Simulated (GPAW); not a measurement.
# GdBi: which magnetic order is lowest, part 2 of 2

Aim: find out whether GdBi carries moments, and which collinear order costs least.

GPAW 26.7.0; PBE with U = 6 eV on Gd f; plane waves with GPAW's PAW setups, scalar-relativistic.

So far, largest spin moment in the augmentation sphere (μB): step 2 (start 1: ferro +) 6.96; step 3 (run 2 (antiferro q=(0,1/2,1/2) +-)) 6.98.

### 4. Run 3 (antiferro q=(0,0,1/2) +-)

Another pattern of signs weighs the neighbour shells otherwise.

This order needs a doubled cell of 4 atoms. Its mesh is chosen so that both cells sample the same points.

order3.py

```python
import json
import numpy as np
from ase import Atoms
from ase.parallel import paropen, parprint
from gpaw import GPAW

atoms = Atoms(['Gd', 'Gd', 'Bi', 'Bi'],
    cell=[[0.0, 3.19414874, 3.19414874],
         [3.19414874, 0.0, 3.19414874],
         [6.38829749, 6.38829749, 0.0]],
    scaled_positions=[[0.0, 0.0, 0.0],
         [0.0, 0.0, 0.5],
         [0.5, 0.5, 0.25],
         [0.5, 0.5, 0.75]],
    pbc=True,
    magmoms=[7.0, -7.0, 0.0, 0.0])
atoms.calc = GPAW(mode={'name': 'pw', 'ecut': 700},
    xc='PBE',
    kpts={'size': (8, 8, 4), 'gamma': True},
    occupations={'name': 'fermi-dirac', 'width': 0.05},
    convergence={'density': 1e-05, 'energy': 1e-05},
    maxiter=200,
    setups={'Gd': ':f,6.0'},
    symmetry={'tolerance': 1e-4},
    txt='order3.txt')
e = atoms.get_potential_energy(force_consistent=True)
res = {'free_energy': e, 'energy_sigma0': atoms.get_potential_energy(), 'fermi_energy': atoms.calc.get_fermi_level()}
res['moments'] = atoms.get_magnetic_moments().tolist()
res['total'] = atoms.get_magnetic_moment()
parprint('site moments (muB):', np.round(res['moments'], 3))
parprint(f"total moment: {res['total']:.3f} muB")
parprint(f'free energy: {e:.6f} eV')
atoms.calc.write('order3.gpw')
with paropen('results.json', 'w') as f:
    json.dump(res, f)
```

Started as:

```console
$ OMP_NUM_THREADS=1 mpirun -n 4 gpaw python order3.py > order3.log
```

The program printed:

```text
site moments (muB): [ 6.992 -6.992  0.     0.   ]
total moment: -0.000 muB
free energy: -40.354455 eV

--- order3.txt ---
Input parameters:
  mode=PW(ecut=700),
  convergence={'density': 1e-05, 'energy': 1e-05},
  kpts=MonkhorstPack(size=(8, 8, 4), gamma=True),
  maxiter=200,
  occupations=Occupations(name='fermi-dirac', width=0.05),
  setups={'Gd': ':f,6.0'},
  symmetry=Symmetry(tolerance=0.0001),
  xc=XC(name='PBE')

[...]
|         25 |        -0.545 |     1.000 |        -0.545 |     1.000 |
[...]
|         35 |         8.781 |     0.000 |         8.781 |     0.000 |
|         36 |         9.538 |     0.000 |         9.538 |     0.000 |
|         37 |         9.538 |     0.000 |         9.538 |     0.000 |
|        ... |               |           |               |           |
|         43 |        10.767 |     0.000 |        10.767 |     0.000 |

No gap
No difference between direct/indirect transitions

[key lines of the parts left out:]
Free energy:     -40.354455
Converged in 17 steps
dipole moment: (-71.360372, -71.360372, -71.360373)  # |e|*Ang
Fermi level: 7.751
```

It took 3.1 min on 4 MPI ranks of Intel Xeon Platinum 8559C (Emerald Rapids), shared host; peak memory 1.8 GiB; 13 min of CPU time.

Spin moment in the augmentation sphere by atom:

```
atom  spin moment in the augmentation sphere (μB)
 Gd1                                         6.99
 Gd2                                        -6.99
 Bi3                                         0.00
 Bi4                                         0.00
```

Read from the output:

```
magnetization : 0 μB
final state   : antiferromagnetic
```

It lies 13.1 meV a seeded atom under the first start, and its largest moment is 6.99 μB against 6.96 μB.

### 5. Order 4, typed as no spin polarisation

A run without seeds gives the energy of the state without moments.

nospin.py

```python
import json
import numpy as np
from ase import Atoms
from ase.parallel import paropen, parprint
from gpaw import GPAW

atoms = Atoms(['Gd', 'Bi'],
    cell=[[0.0, 3.19414874, 3.19414874],
         [3.19414874, 0.0, 3.19414874],
         [3.19414874, 3.19414874, 0.0]],
    scaled_positions=[[0.0, 0.0, 0.0],
         [0.5, 0.5, 0.5]],
    pbc=True)
atoms.calc = GPAW(mode={'name': 'pw', 'ecut': 700},
    xc='PBE',
    kpts={'size': (8, 8, 8), 'gamma': True},
    occupations={'name': 'fermi-dirac', 'width': 0.05},
    convergence={'density': 1e-05, 'energy': 1e-05},
    maxiter=200,
    setups={'Gd': ':f,6.0'},
    symmetry={'tolerance': 1e-4},
    txt='nospin.txt')
e = atoms.get_potential_energy(force_consistent=True)
res = {'free_energy': e, 'energy_sigma0': atoms.get_potential_energy(), 'fermi_energy': atoms.calc.get_fermi_level()}
parprint(f'free energy: {e:.6f} eV')
atoms.calc.write('nospin.gpw')
with paropen('results.json', 'w') as f:
    json.dump(res, f)
```

Started as:

```console
$ OMP_NUM_THREADS=1 mpirun -n 4 gpaw python nospin.py > nospin.log
```

The program printed:

```text
free energy: -7.172970 eV

--- nospin.txt ---
Input parameters:
  mode=PW(ecut=700),
  convergence={'density': 1e-05, 'energy': 1e-05},
  kpts=MonkhorstPack(size=(8, 8, 8), gamma=True),
  maxiter=200,
  occupations=Occupations(name='fermi-dirac', width=0.05),
  setups={'Gd': ':f,6.0'},
  symmetry=Symmetry(tolerance=0.0001),
  xc=XC(name='PBE')

Diagonalizing LCAO Hamiltonian
Converting LCAO to pw mode

[...]
|        ... |               |           |
|          5 |       -14.554 |     2.000 |
|          6 |       -13.658 |     2.000 |
|          7 |       -13.658 |     2.000 |
|          8 |       -13.658 |     2.000 |
[...]
|         18 |         8.613 |     0.000 |
|         19 |         8.613 |     0.000 |
|         20 |         8.991 |     0.000 |
|        ... |               |           |
|         23 |        10.092 |     0.000 |

No gap
No difference between direct/indirect transitions

[key lines of the parts left out:]
Free energy:      -7.172970
Converged in 18 steps
dipole moment: (-35.400196, -35.400196, -35.400196)  # |e|*Ang
Fermi level: 7.274
```

Run time: 18 s. Hardware: 4 MPI ranks; peak memory 0.91 GiB.

Read from the output:

| Item | Value |
| --- | --- |
| final state | non-magnetic (no spin polarisation) |

It lies 12991 meV a seeded atom over the first start.

### 6. Energies of the orders

These are free energies at a smearing of 0.05 eV, so its entropy term is in the differences. They are divided by the number of seeded atoms, so that cells of unlike size compare. Wavevectors q in the names are fractions of the reciprocal vectors of the first run's cell.

Orders:

```csv
start,final state,typed order kept,energy over the lowest (meV a seeded atom),largest site moment (μB),net moment (μB a primitive cell),mesh matched,CPU time (s)
ferro +,ferromagnetic,yes,13.09,6.963,7.02,yes,96.37
"antiferro q=(0,1/2,1/2) +-",antiferromagnetic,yes,7.838,6.977,0,yes,1793
"antiferro q=(0,0,1/2) +-",antiferromagnetic,yes,0,6.992,0,yes,753
no spin polarisation,non-magnetic,-,13004,0,0,yes,69.52
```

### 7. Results

- lowest state found: antiferromagnetic (typed antiferro q=(0,0,1/2) +-)
- largest site moment: 6.99 μB
- next state: antiferromagnetic, 7.84 meV a seeded atom higher
- run without spin seeds, over the lowest: 13004 meV a seeded atom

The lowest state found is antiferromagnetic, reached from the start antiferro q=(0,0,1/2) +-, with moments up to 6.99 μB. The next state costs 7.8 meV a seeded atom. Under a U a spinless open shell is left with part-filled orbitals, which the U penalises, so its energy is no clean measure of what the moments gain. This is the lowest of 4 finished starts, no proof of the ground state. The f shell is half filled, so the spin-only picture is fair.

[Logs and program files are shortened in this print: banners, set-up blocks, solver, clock and traceback lines can be left out without a mark of their own.]

[Logs are printed without paths, hosts, clocks, repeated set-up lines and the standing remarks that a program may print on its own settings, such as how far it seeks lower states.]

[Hosts, paths, dates, database ids (printed as entryN), source tags and the programs' standing remarks are cut or masked in the printed files.]

[Where a cell is said to come from a database of computed structures, the database is the Materials Project.]
